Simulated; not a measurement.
**Moving the knobs of a GW run on TiPbO3 (P4mm)**

Aim: change settings of a G0W0 run on TiPbO3 (P4mm) and see what moves.

Program: an electronic-structure code. Level of theory: G0W0 on LDA, plane waves, PAW. Results are calculated unless marked as measured.

## Step 1: The starting structure

It takes space group P4mm (No. 99, tetragonal). Conventional cell: a = 3.899 Å, b = 3.899 Å, c = 4.150 Å, α = 90.00°, β = 90.00°, γ = 90.00°. Nearest to Ti lie 5 O at 1.76 to 1.98 Å. Nearest to Pb lie 8 O at 2.52 to 2.80 Å. O has 2 Ti at 1.76 to 2.39 Å and 4 Pb at 2.80 Å nearest. Nearest to O lie 2 Ti at 1.98 Å and 2 Pb at 2.52 Å. Farther neighbours and most contacts between anions are not listed.

As a file:

```cif
data_structure
_symmetry_space_group_name_H-M 'P4mm'
_symmetry_Int_Tables_number 99
_cell_length_a 3.8992
_cell_length_b 3.8992
_cell_length_c 4.1499
_cell_angle_alpha 90.000
_cell_angle_beta 90.000
_cell_angle_gamma 90.000
_cell_volume 63.09
loop_
_atom_site_label
_atom_site_type_symbol
_atom_site_symmetry_multiplicity
_atom_site_Wyckoff_symbol
_atom_site_fract_x
_atom_site_fract_y
_atom_site_fract_z
_atom_site_occupancy
Ti1 Ti 1 b 0.50000 0.50000 0.53820 1
Pb1 Pb 1 a 0.00000 0.00000 0.00000 1
O1 O 1 b 0.50000 0.50000 0.11300 1
O2 O 2 c 0.50000 0.00000 0.61500 1
```

The cell and positions come from the Crystallography Open Database and are kept as given unless a step says otherwise. Spin-orbit coupling is left out unless a step names it. The default PAW set here is soft_2. Its files were made with PBE.

## Step 2: The base run: 4×4×4 mesh, 499 empty bands, screening to 230 eV, plasmon pole

Now the one-shot GW correction: screening in the RPA, then the self-energy of the levels asked for.

The input, input.yaml:

```yaml
crystal:
  lattice:
    - [3.8992, 0.0, 0.0]
    - [0.0, 3.8992, 0.0]
    - [0.0, 0.0, 4.1499]
  atoms:
    - { symbol: Ti, position: [0.5, 0.5, 0.5382] }
    - { symbol: Pb, position: [0.0, 0.0, 0.0] }
    - { symbol: O, position: [0.5, 0.5, 0.113] }
    - { symbol: O, position: [0.5, 0.0, 0.615] }
    - { symbol: O, position: [0.0, 0.5, 0.615] }
kpoints:
  mp_grid: { grid: [4, 4, 4] }
hamiltonian:
  xc: lda
scf:
  occupations: { method: fixed }
gw:
  n_empty_bands: 499
  ecut_chi: 230.0
  qp_bands: [v2, c2]
  qp_kpoints: band_edges
  screening: { model: godby_needs }
```

On the command line:

```sh
dft run input.yaml --threads 3 --pin off --max-ram 92160MiB --backend cuda --events-out ev --progress --plain --runs-dir out --devices 1 --max-vram 13GiB  # rebuilt from the run's record
```

Numbers of over 12 decimals in the logs are rounded to 6 here.

The program printed:

```text
GPUs: using 1 of 1 available (devices: 1).
Engine: dft, x86_64-unknown-linux-gnu
Pseudopotentials: kind: paw
Pseudopotential: Ti, paw, valence charge 12, recommended cutoff 420 eV (normal), Ti.paw
Pseudopotential: Pb, paw, valence charge 14, recommended cutoff 420 eV (normal), Pb.paw
Pseudopotential: O, paw, valence charge 6, recommended cutoff 420 eV (normal), O.paw
Functional definition: SPW92
  exchange = slater_x
  correlation = pw_c
device memory: the entry about to start is reckoned to put 0.7 GiB on a device that reports 43.3 GiB free (of which the cap on the GPU budget leaves the run 13.0 GiB)
GPU FFT provider: cuFFT
GPU libraries: cuBLAS 13.8.2, cuFFT 12.4.0, cuSOLVER 12.3.4
Crystal: 5 atoms, lattice volume = 63.094 Å³
Basis set: ecut = 420 eV, 1261 PW (Γ)
Bands: 27, of which v1, the nominal top of the filled ones, is band 22 counted from 1 (21 counted from 0)
Symmetry: 8 space group operations
Space group: P4mm (ITA 99), of the structure as read, at distance tolerance 4.0e-5 Å
k-points: 18 of 64 (time reversal used)
Non-local potential: Ti, projectors of the file, l = 0: 3, l = 1: 2, l = 2: 3, l = 3: 1
Non-local potential: Pb, projectors of the file, l = 0: 2, l = 1: 2, l = 2: 2, l = 3: 2
Non-local potential: O, projectors of the file, l = 0: 2, l = 1: 2, l = 2: 1
PAW form: soft (Blöchl's): semilocal exchange-correlation on the pseudo side does not see the compensation charge
PAW frozen core: Ti, regenerated for the run's functional, and the local potential with it (the file was generated under x = pbe(κ = 0.804, μ = 0.219515), c = pbe(β = 0.066725))
PAW frozen core: Pb, regenerated for the run's functional, and the local potential with it (the file was generated under x = pbe(κ = 0.804, μ = 0.219515), c = pbe(β = 0.066725))
PAW frozen core: O, regenerated for the run's functional, and the local potential with it (the file was generated under x = pbe(κ = 0.804, μ = 0.219515), c = pbe(β = 0.066725))
PAW one-centre angular grid: Ti, 590 points (default); XC on 64 Gauss nodes
PAW one-centre angular grid: Pb, 590 points (default); XC on 64 Gauss nodes
PAW one-centre angular grid: O, 110 points (default); XC on 64 Gauss nodes
Initial density: superposition of atomic densities (neutral atoms: chi_scale 0, normalization atom), corrected by the library's trained network
Initial wavefunctions: pseudopotential atomic-orbital guess
GPU buffer pool allocated for 21870 grid points (all kernels)
GPU transforms: local potential and band sums: pruned to the plane-wave sphere, on 25×27×27
Functional: x = slater, c = lda
SCF iter   1: F=—  HF=-15722.839436 eV  |F-HF|=—  |Δ(HF+E_count)|=         —  Δρ=1.99e-2  dr2=2.35e-1  ethr=1.77e-3  ⟨swp⟩=4.6  Hψ=2029  notcnv=0  defer=38
[...]
device memory: the entry about to start is reckoned to put 5.1 GiB on a device that reports 43.3 GiB free (of which the cap on the GPU budget leaves the run 13.0 GiB)
NSCF: frozen V_eff on 18 k-points
G₀W₀ screening: q 1/18
[... further progress lines ...]
SCF converged after 8 iterations
Free energy (F): -15722.786168 eV
Harris-Foulkes:  -15722.786168 eV  (|F-HF|=1.22e-8)
Internal energy: -15722.786168 eV  (E = F + TS)
E sigma→0 (E₀):  -15722.786168 eV
Fermi energy:    10.003181 eV
--- Per-component energies (eV) ---
  E_band       = -186.020431
  E_kinetic    = 1081.635870
  E_local      = -2690.674869  (includes V_loc(G=0)·N_el)
  E_nonlocal   = 510.907227
  E_hartree    = 1029.137020
  E_xc         = -535.570649
  E_vxc        = -537.601670  (∫ρ·V_xc dr)
  E_paw        = -11536.737101  (= ΣΔE_a)
  E_vpaw       = -608.573062  (= ΣTr[D̂ρ^β])
  E_aug_tail   = 0.007622  (compensation charges beyond the density's cutoff)
  E_ewald      = -3582.030289
  E_core_change = 0.539001  (= ΣΔE_core)
  E_smearing   = -0.000000  (= −TS)
  E_closure    = 0.000000  (closes the sum)
  Σ components = -15722.786168   (vs F -15722.786168, Δ=0.00e0)
--- Band table (eV; the first three rows and the last of 18) ---
  k-point 0: bands = [... 18 lower, 8.1508, 8.2247, 8.6382, 8.6382, 11.7023, 12.7888, 12.7888, 14.2438, ... 1 higher]
  k-point 1: bands = [... 18 lower, 8.0723, 8.4048, 8.7224, 8.7224, 11.7012, 13.2115, 13.2115, 14.2498, ... 1 higher]
  k-point 2: bands = [... 18 lower, 7.9983, 8.7821, 8.7821, 9.5952, 11.7002, 12.6639, 13.6503, 13.6503, ... 1 higher]
  k-point 17: bands = [... 18 lower, 5.9905, 9.2763, 9.2763, 9.4820, 13.4258, 13.4258, 13.7150, 16.5282, ... 1 higher]
--- G₀W₀: ω_p = 31.0091 eV, 64 q-points, 499 empty bands' worth ---
  eigenvalues of the whole cell's RPA ε∞ on this k-mesh (on a slab, of 1 + 4πα/V) = 6.7561, 7.3445, 7.3445; static W/v taken at q = 0 is 0.139666
  GN-PPA: 6558264/16091737 pairs with Re ω̃² < 0 across q-mesh
  gw.qp_kpoints: band_edges: 18 of 18 stored k-points solved, in 2 passes; an edge of the gap read off the rows below is read off those points alone
    ik  band        ε_KS         Σx   Σc(E_QP)       V_xc       Z   E_QP_lin       E_QP  E_QP is
     0    21      8.6382   -25.4711     4.3896   -20.8268  0.7616     8.3831     8.3835  root
     0    22      8.6382   -25.4711     4.3896   -20.8268  0.7616     8.3831     8.3835  root
     0    23     11.7023   -12.7533    -7.1100   -21.2871  0.7723    13.1404    13.1260  root
     0    24     12.7888   -13.9189    -6.4660   -21.7847  0.7681    14.2021    14.1886  root
     1    21      8.7224   -25.7016     4.3934   -21.0549  0.7619     8.4687     8.4691  root
     1    22      8.7224   -25.7016     4.3934   -21.0549  0.7619     8.4687     8.4691  root
     1    23     11.7012   -12.7183    -7.1196   -21.2637  0.7722    13.1413    13.1269  root
     1    24     13.2115   -14.2436    -6.8015   -22.5088  0.7609    14.6912    14.6752  root
[...]
17    21      9.2763   -25.7585     4.4456   -21.0645  0.7562     9.0274     9.0278  root
    17    22      9.4820   -25.9379     4.4961   -21.2462  0.7562     9.2862     9.2865  root
    17    23     13.4258   -13.4887    -7.5382   -22.5559  0.7607    14.9741    14.9548  root
    17    24     13.4258   -13.4887    -7.5382   -22.5559  0.7607    14.9741    14.9548  root
```

The job ended after 51 s (1 × NVIDIA H100 80GB HBM3 (shared by 6 runs) with 3 threads of AMD EPYC 7R13 (Zen 3), shared host; peak memory 2.6 GiB).

The column dr2 measures how far the density is from self-consistency, as an energy; F and HF (Harris–Foulkes) agree once it is small.

This step gave:

| Item | Value |
| --- | --- |
| bands summed | 521 |
| plasmon-pole fit frequency | 31.01 eV |
| RPA ε∞ on this mesh (eigenvalues) | 6.756, 7.344, 7.344 |
| plane waves in the screening matrix | 487 |
| q-points in the mesh | 64 |
| G0W0 gap on the mesh | 3.354 eV |
| k of the valence top | 0, -0.5, 0 |
| k of the conduction bottom | 0, 0, 0 |
| starting gap on the mesh | 1.697 eV |
| Z at the valence top | 0.7791 |
| Z at the conduction bottom | 0.7723 |
| least direct G0W0 gap on the computed points | 3.788 eV |

The gap on the mesh goes from 1.70 eV to 3.35 eV, a correction of +1.66 eV. Between the two edge states, bare exchange in place of the xc potential would open the gap by 11.48 eV, and correlation takes back 9.82 eV.

## Step 3: Variant: plasmon pole at a typed frequency

input.yaml, as its differences from that of step 2:

```diff
@@ -18,4 +18,4 @@
 gw:
-  n_empty_bands: 499
-  ecut_chi: 230.0
+  n_empty_bands: 143
+  ecut_chi: 100
   qp_bands: [v2, c2]
@@ -23 +23,2 @@
   screening: { model: godby_needs }
+  plasmon_pole_fit_frequency: 40
```

The program printed:

```text
GPUs: using 1 of 1 available (devices: 1).
[...]
GPU FFT provider: cuFFT
GPU libraries: cuBLAS 13.8.2, cuFFT 12.4.0, cuSOLVER 12.3.4
Crystal: 5 atoms, lattice volume = 63.094 Å³
Basis set: ecut = 420 eV, 1261 PW (Γ)
Bands: 27, of which v1, the nominal top of the filled ones, is band 22 counted from 1 (21 counted from 0)
Symmetry: 8 space group operations
[...]
k-points: 18 of 64 (time reversal used)
[...]
GPU buffer pool allocated for 21870 grid points (all kernels)
[...]
SCF iter   1: F=—  HF=-15722.839436 eV  |F-HF|=—  |Δ(HF+E_count)|=         —  Δρ=1.99e-2  dr2=2.35e-1  ethr=1.77e-3  ⟨swp⟩=4.6  Hψ=2029  notcnv=0  defer=38
[...]
SCF iter   8: F=-15722.786168 eV  HF=-15722.786168 eV  |F-HF|=1.22e-8  |Δ(HF+E_count)|=   2.82e-8  Δρ=5.02e-6  dr2=2.38e-8  ethr=2.27e-10  ⟨swp⟩=7.7  Hψ=1589  notcnv=0
SCF 1 converged in 8 iterations: F = -15722.786168 eV  dr2 = 2.38e-8
[...]
NSCF: frozen V_eff on 18 k-points, pencils in batches of 32, up to order 108
[...]
NSCF: frozen V_eff on 18 k-points
G₀W₀ screening: q 1/18
[... further progress lines ...]
SCF converged after 8 iterations
Free energy (F): -15722.786168 eV
[...]
Internal energy: -15722.786168 eV  (E = F + TS)
E sigma→0 (E₀):  -15722.786168 eV
Fermi energy:    10.003181 eV
[...]
--- Band table (eV; the first three rows and the last of 18) ---
  k-point 0: bands = [... 18 lower, 8.1508, 8.2247, 8.6382, 8.6382, 11.7023, 12.7888, 12.7888, 14.2438, ... 1 higher]
  k-point 1: bands = [... 18 lower, 8.0723, 8.4048, 8.7224, 8.7224, 11.7012, 13.2115, 13.2115, 14.2498, ... 1 higher]
  k-point 2: bands = [... 18 lower, 7.9983, 8.7821, 8.7821, 9.5952, 11.7002, 12.6639, 13.6503, 13.6503, ... 1 higher]
  k-point 17: bands = [... 18 lower, 5.9905, 9.2763, 9.2763, 9.4820, 13.4258, 13.4258, 13.7150, 16.5282, ... 1 higher]
--- G₀W₀: ω_p = 40.0000 eV, 64 q-points, 143 empty bands' worth ---
[...]
GN-PPA: 406446/1326815 pairs with Re ω̃² < 0 across q-mesh
[...]
0    21      8.6382   -25.4711     4.6599   -20.8268  0.7787     8.6538     8.6538  root
     0    22      8.6382   -25.4711     4.6599   -20.8268  0.7787     8.6538     8.6538  root
     0    23     11.7023   -12.7533    -6.8209   -21.2871  0.7861    13.4345    13.4151  root
     0    24     12.7888   -13.9189    -6.1310   -21.7847  0.7827    14.5429    14.5236  root
     1    21      8.7224   -25.7016     4.6722   -21.0549  0.7791     8.7479     8.7479  root
     1    22      8.7224   -25.7016     4.6722   -21.0549  0.7791     8.7479     8.7479  root
     1    23     11.7012   -12.7183    -6.8307   -21.2637  0.7860    13.4352    13.4158  root
     1    24     13.2115   -14.2436    -6.4448   -22.5088  0.7762    15.0551    15.0319  root
[...]
17    21      9.2763   -25.7585     4.7230   -21.0645  0.7734     9.3053     9.3053  root
    17    22      9.4820   -25.9379     4.7758   -21.2462  0.7745     9.5661     9.5661  root
    17    23     13.4258   -13.4887    -7.1823   -22.5559  0.7759    15.3386    15.3107  root
    17    24     13.4258   -13.4887    -7.1823   -22.5559  0.7759    15.3386    15.3107  root
```

It took 12 s on 1 × NVIDIA H100 80GB HBM3 (shared by 6 runs) with 3 threads; peak memory 1.2 GiB; 23 s of CPU time.

The G0W0 gap on the mesh is 3.280 eV.

Against the base:

```
                   setting   base  variant
               empty bands    499      143
     screening cutoff (eV)  230.0      100
plasmon pole fit frequency      -       40
```

```
                                    quantity  variant   base
                    starting gap on the mesh    1.697  1.697
                        G0W0 gap on the mesh    3.280  3.354
least direct G0W0 gap on the computed points    3.589  3.788
                        Z at the valence top    0.795  0.779
                  Z at the conduction bottom    0.846  0.772
```

## Step 4: What came out

```
base                              : 3.35 eV, 51 s
plasmon pole at a typed frequency : 3.28 eV, 12 s
```

**Reading.** Plasmon pole at a typed frequency: the gap moves by −0.07 eV and the time by a factor of 0.24. The variant differs from the base in empty bands, screening cutoff and plasmon pole fit frequency together, so the change can't be laid to one of them. All runs here use a coarse mesh and modest cutoffs; they test settings and are not final values. The 4×4×4 mesh is coarse for this cell (its supercell is 16 Å along the shortest edge). The RPA ε∞ on it, from the LDA start, is 6.76 and 7.34; such meshes misread the long-range screening, most where the gap is narrow. The many-body steps are scalar-relativistic: spin-orbit coupling is not in them.

[Paths, hosts, dates, memory and timing lines, banners, echoed tables and standing remarks are left out of the program output.]

[Logs are printed without paths, hosts, clocks, repeated set-up lines and the standing remarks that a program may print on its own settings, such as how far it seeks lower states.]

[Runs of the session that timed out or met a known fault of the program may be left out.]

[Cells called generated may have been cut or substituted from an entry of the Crystallography Open Database or the Materials Project.]

[Hosts, paths, dates, database ids (printed as entryN), source tags and the programs' standing remarks are cut or masked in the printed files.]
